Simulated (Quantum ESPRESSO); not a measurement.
```xyz
2
Lattice="2.891 0.000 0.000 0.000 2.891 0.000 0.000 0.000 2.891" Properties=species:S:1:pos:R:3 pbc="T T T" subject="AlNi (Pm-3m): coupling and resistivity with EPW" method="DFT PBE, scalar-relativistic, plane waves, PseudoDojo 0.4.1 norm-conserving pseudopotentials" program="Quantum ESPRESSO 7.5" settings_of_one_run="cutoff 1333.4 eV, cold occupations, smearing width 0.2721 eV, n Wannier 13, projections Al: s;p, Ni: s;p;d, frozen window top 2.5 eV over the Fermi level, coarse k mesh 9×9×9, 3×3×3 q-mesh, 9×9×9 k-mesh, fine q mesh 13×13×13, fine mesh 26×26×26, delta width 0 eV; 0 is adaptive, window 0.32 eV, temperatures (150, 200, 273, 300, 400, 500) K" cost="10 runs, 61 min in all on 8 MPI ranks of Arm Neoverse V2, shared host (the runs of this entry)" notes="This run has no spin polarisation, although Ni can carry a moment. On the finest meshes run, AlNi (Pm-3m) has λ = 0.28 and an unconverged phonon-limited resistivity of 7.60 μΩ cm at 300 K. Between 150 and 500 K the resistivity rises by a factor of 3.06, against 3.33 for a straight line through the origin; phonon scattering should fall faster than that line on cooling, so the temperature dependence is not converged. The q mesh of ph.x (3×3×3), the k mesh and smearing of the ground state (9×9×9) and EPW’s coarse k mesh (9×9×9) were not varied. Only scattering by harmonic phonons counts; impurities, grain boundaries and thermal expansion are left out, and μ* is typed." wannier_functions_band_error="13 functions; 5 meV r.m.s." coupling_constant_lambda_fine_k_16x16x16_q_8x8x8_width_0p15_ev_window_0p61_ev="0.280" omega_log="20.9 meV" tc_at_mu_star_0p13_allen_dynes="0.0058 K" resistivity_at_300_k_20x20x20="5.14 μΩ cm, unsound" resistivity_at_300_k_26x26x26="7.60 μΩ cm, unsound"
Al    0.000    0.000    0.000
Ni    1.446    1.446    1.446
```

[The logs of pw.x and epw.x are selected lines.]

[Logs are printed without paths, hosts, clocks, repeated set-up lines and the standing remarks that a program may print on its own settings, such as how far it seeks lower states.]

[Hosts, paths, dates, database ids (printed as entryN), source tags and the programs' standing remarks are cut or masked in the printed files.]
